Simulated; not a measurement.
# What AlPt (Pm-3m) distorts into, part 3 of 3

Wanted: the energy along a soft mode of AlPt (Pm-3m) and the structure at the end.

DFT LDA, scalar-relativistic, plane waves, PAW.

So far. Step 5 (Energy along the mode, all amplitudes (two of the runs …): The lowest of the steps tried is at 0.14 Å, 0.425 meV/atom below the parent; the bottom of the well need not coincide with a step. Step 7 (The new phase in its own primitive cell): The largest force component left is 0.062 meV/Å and the pressure is 0.000 GPa, within the tolerances set. The cell now holds 13.99 Å³/atom. The relaxed cell has a, b, c = 8.892, 2.776, 4.535 Å (conventional setting).

## Step 8: Modes of the new phase, k-mesh 4×12×8

A relaxed structure may still be a saddle point, so its zone-centre modes are computed. No field response is asked, since the mesh shows no gap.

The input, input.yaml:

```yaml
crystal:
  lattice:
    - [8.89215009, 0.0, 0.0]
    - [0.0, 2.7759353512, 0.0]
    - [0.0, 0.0, 4.5354223964]
  atoms:
    - { symbol: Al, position: [0.0, 0.0, 0.5] }
    - { symbol: Al, position: [0.25, 0.0, 0.9243405165] }
    - { symbol: Al, position: [0.5, 0.0, 0.5] }
    - { symbol: Al, position: [0.75, 0.0, 0.0756594835] }
    - { symbol: Pt, position: [0.0, 0.5, 0.0] }
    - { symbol: Pt, position: [0.25, 0.5, 0.4229895797] }
    - { symbol: Pt, position: [0.5, 0.5, 0.0] }
    - { symbol: Pt, position: [0.75, 0.5, 0.5770104203] }
kpoints:
  mp_grid: { grid: [4, 12, 8] }
hamiltonian:
  xc: lda
scf:
  occupations: { method: methfessel_paxton, width: 0.2 }
output:
  eigenvalues: true
phonons:
  method: dfpt
```

On the command line:

```console
> dft run input.yaml --threads 4 --pin off --max-ram 7168MiB --backend cpu --events-out ev --progress --plain --runs-dir out
```

Numbers of over 12 decimals in the logs are rounded to 6 here.

The log of the run:

```text
zone centre: on kpoints.mp_grid the ground state, and the responses unless they are solved on pairs of k-points, stand on 126 of the mesh's 384 k-points, reduced under 2 symmetry operations, with k and −k counted as one. Each operation leaves every solved displacement unchanged or reverses it
[...]
Crystal: 8 atoms, lattice volume = 111.953 Å³
Basis set: ecut = 420 eV, 2195 PW (Γ), exchange–correlation on 120×40×64 points (8 copies of the dense FFT grid, shifted against one another)
Bands: 51, of which v1, the nominal top of the filled ones, is band 42 counted from 1 (41 counted from 0)
Symmetry: 8 space group operations
k-points: 126 of 384 (irreducible under 2 space group operations, time reversal used)
[...]
SCF iter   1: F=—  HF=-51039.147170 eV  |F-HF|=—  |Δ(HF+E_count)|=         —  Δρ=6.18e-3  dr2=1.30e-2  ethr=1.77e-3  ⟨swp⟩=8.1  Hψ=26380  notcnv=0
[...]
SCF iter  10: F=-51039.144881 eV  HF=-51039.144881 eV  |F-HF|=7.28e-12  |Δ(HF+E_count)|=  7.28e-12  S|Δr|=    0.00e0  Δρ=5.85e-8  dr2=4.03e-12  ethr=1.00e-12  ⟨swp⟩=9.9  Hψ=30463  notcnv=0
SCF 1 converged in 10 iterations: F = -51039.144881 eV  dr2 = 4.03e-12
[...]
DFPT response loops at Γ: preconditioner auto → Kerker (q_TF=auto, 2.601 Å⁻¹) (partly filled bands, converged f_vac=0.000); β = 1.00, the filter's whole step (`scf.mixing.beta` (0.50) is not read by the response loops under this deck's `scf.mixing.preconditioner`; to damp them name `kerker` or `kerker_dos`, under which they read `scf.mixing.beta`, and type it under 1.00, their step now; both keys bind the ground state too); Broyden in place of MSR1
SCF converged after 10 iterations
[...]
Free energy (F): -51039.144881 eV
[...]
Internal energy: -51039.146641 eV  (E = F + TS)
E sigma→0 (E₀):  -51039.145321 eV
Entropy (-TS):   0.001760 eV (0.220 meV/atom)
Fermi energy:    17.940172 eV
[...]
--- Band table (eV; the first three rows and the last of 126) ---
  k-point 0: bands = [... 38 lower, 15.4385, 15.5140, 15.6224, 16.8582, 17.3722, 18.3000, 19.1998, 19.4761, ... 5 higher]
  k-point 1: bands = [... 38 lower, 15.4230, 15.5149, 15.7734, 16.6584, 17.0038, 18.3379, 19.8318, 19.9899, ... 5 higher]
  k-point 2: bands = [... 38 lower, 15.4375, 15.5392, 15.7032, 16.1343, 17.0905, 18.8776, 19.7347, 20.0277, ... 5 higher]
  k-point 125: bands = [... 38 lower, 16.0909, 16.0909, 17.3548, 17.3548, 17.5611, 17.5611, 20.0751, 20.0751, ... 5 higher]
--- Phonons (Γ-DFPT): 12 representative perturbations + reference, on 126 of 384 k-points (Σ response iterations 40) ---
  k mesh reduced under 2 symmetry operations, with k and −k counted as one. Each operation leaves every solved displacement unchanged or reverses it
  ASR residual: 7.986e-5 → 0.000e0 eV/Å²; symmetrization residual: 4.209e-6 eV/Å²
  ASR residual per site (eV/Å²): 3.78e-6 1.14e-5 3.78e-6 1.14e-5 6.96e-5 7.99e-5 6.96e-5 7.99e-5
  Γ frequencies (cm⁻¹): 0.00 0.00 0.00 26.13 49.44 54.19 58.48 59.16 63.28 80.25 85.27 101.52 190.13 198.28 200.61 204.56 217.34 219.09 256.83 263.99 279.57 297.24 316.31 319.04
  non-analytic LO–TO correction: not included (Born effective charges unavailable; polar crystals: no LO–TO splitting at Γ)
```

The job ended after 7.5 min (4 threads of Arm Neoverse N1, shared host; peak memory 2.3 GiB).

This step gave:

| Property | Result |
| --- | --- |
| sum-rule residual before enforcement | 7.99e-5 eV/Å² |
| point group | mmm |
| highest optical mode at the zone centre (no LO-TO term) | 319.0 cm⁻¹ |
| lowest optical zone-centre mode | 26.13 cm⁻¹ |

Patterns of degenerate modes are one choice out of their space. Modes at Γ, with each element's share of the kinetic energy:

```csv
mode,frequency (cm⁻¹),symmetry,Al %,Pt %
1,0.0,acoustic,12,88
2,0.0,acoustic,12,88
3,0.0,acoustic,12,88
4,26.1,B3u,8,92
5,49.4,Ag,10,90
6,54.2,B1u,7,93
7,58.5,B3g,2,98
8,59.2,Au,2,98
9,63.3,B2u,0,100
10,80.2,B3u,14,86
11,85.3,B2g,0,100
12,101.5,B1u,5,95
13,190.1,B2u,100,0
14,198.3,B2u,88,12
15,200.6,Au,98,2
16,204.6,B3g,98,2
17,217.3,B1u,88,12
18,219.1,B3u,87,13
19,256.8,Ag,90,10
20,264.0,B3u,87,13
21,279.6,B1u,90,10
22,297.2,B3u,91,9
23,316.3,B2g,100,0
24,319.0,B1u,99,1
```

Displacements in mode 4 (26.1 cm⁻¹), the largest set to 1:
```
Al1 -0.33  0.00 -0.77
Al2  0.38  0.00  0.00
Al3 -0.33  0.00  0.77
Al4  0.38  0.00  0.00
Pt5  0.42  0.00 -1.00
Pt6 -0.42  0.00  0.00
Pt7  0.42  0.00  1.00
Pt8 -0.42  0.00  0.00
```

Displacements in mode 23 (316.3 cm⁻¹), the largest set to 1:
```
Al1  0.00  0.00  0.00
Al2 -1.00  0.00  0.00
Al3  0.00  0.00  0.00
Al4  1.00  0.00  0.00
Pt5  0.00  0.00  0.00
Pt6 -0.02  0.00  0.00
Pt7  0.00  0.00  0.00
Pt8  0.02  0.00  0.00
```

Before it was imposed, the acoustic sum rule was missed by 8.0e-5 eV/Å². Small misses are needed for a sound result but don't prove that mesh and cutoff are converged. The lowest optical mode is real, 26.1 cm⁻¹.

## Step 9: The phases reached

The phases reached along the modes that were followed are set side by side.

Energies are those of the first relaxation, on the mesh of the frozen mode; space group, volume and gap are those of the last relaxation. Phases, by row:

```csv
mode frozen in,space group,energy from parent (meV/atom),volume (Å³/atom),gap on mesh (eV),lowest zone-centre optical mode (cm⁻¹),largest shift (Å)
parent,Pm-3m,0,14.03,0,–,–
"q = (0, 0.25, 0.25), 29i cm⁻¹",Pmma,-7.09,13.99,0,26.1,0.349
```

## Step 10: Summary of results

| Property | Result |
| --- | --- |
| unstable mode of the parent | q = (0, 0.25, 0.25), 29i cm⁻¹ |
| depth at the lowest point sampled | 0.425 meV/atom |
| largest atomic shift at that point | 0.14 Å |
| space group reached (within 0.01 Å) | Pmma |
| energy gained over the parent (first relaxation, on the mesh of the frozen mode) | 7.09 meV/atom |
| volume per atom, phase reached | 14.0 Å³ |
| lowest optical zone-centre mode, phase reached | 26.1 cm⁻¹ |
| highest optical mode at the zone centre (no LO-TO term), phase reached | 319 cm⁻¹ |

In words: Along this mode the structure falls into Pmma, 7.09 meV/atom below the parent. At the parent's cell the well is 0.425 meV/atom deep on the steps tried, with its lowest point at a shift of 0.14 Å. Relaxing atoms and cell changes the gain by +6.67 meV/atom against the lowest step (energies at zero smearing). Most of the total comes from this relaxation. The new phase has no imaginary mode at the zone centre of its cell; other wavevectors were not checked. How so shallow a well moves with the k mesh was not tested. Each path keeps the symmetry of its pattern, so a lower phase may lie along a pattern not tried. With no gap, or one that is small against the smearing, the frequencies hang on the k mesh and the smearing, most of all near Kohn anomalies. The phonon runs are without spin polarisation, although the cell has an odd electron count. Spin-orbit coupling is left out, which can matter for the heavy elements here.

[Logs are printed without paths, hosts, clocks, repeated set-up lines and the standing remarks that a program may print on its own settings, such as how far it seeks lower states.]

[Hosts, paths, dates, database ids (printed as entryN), source tags and the programs' standing remarks are cut or masked in the printed files.]
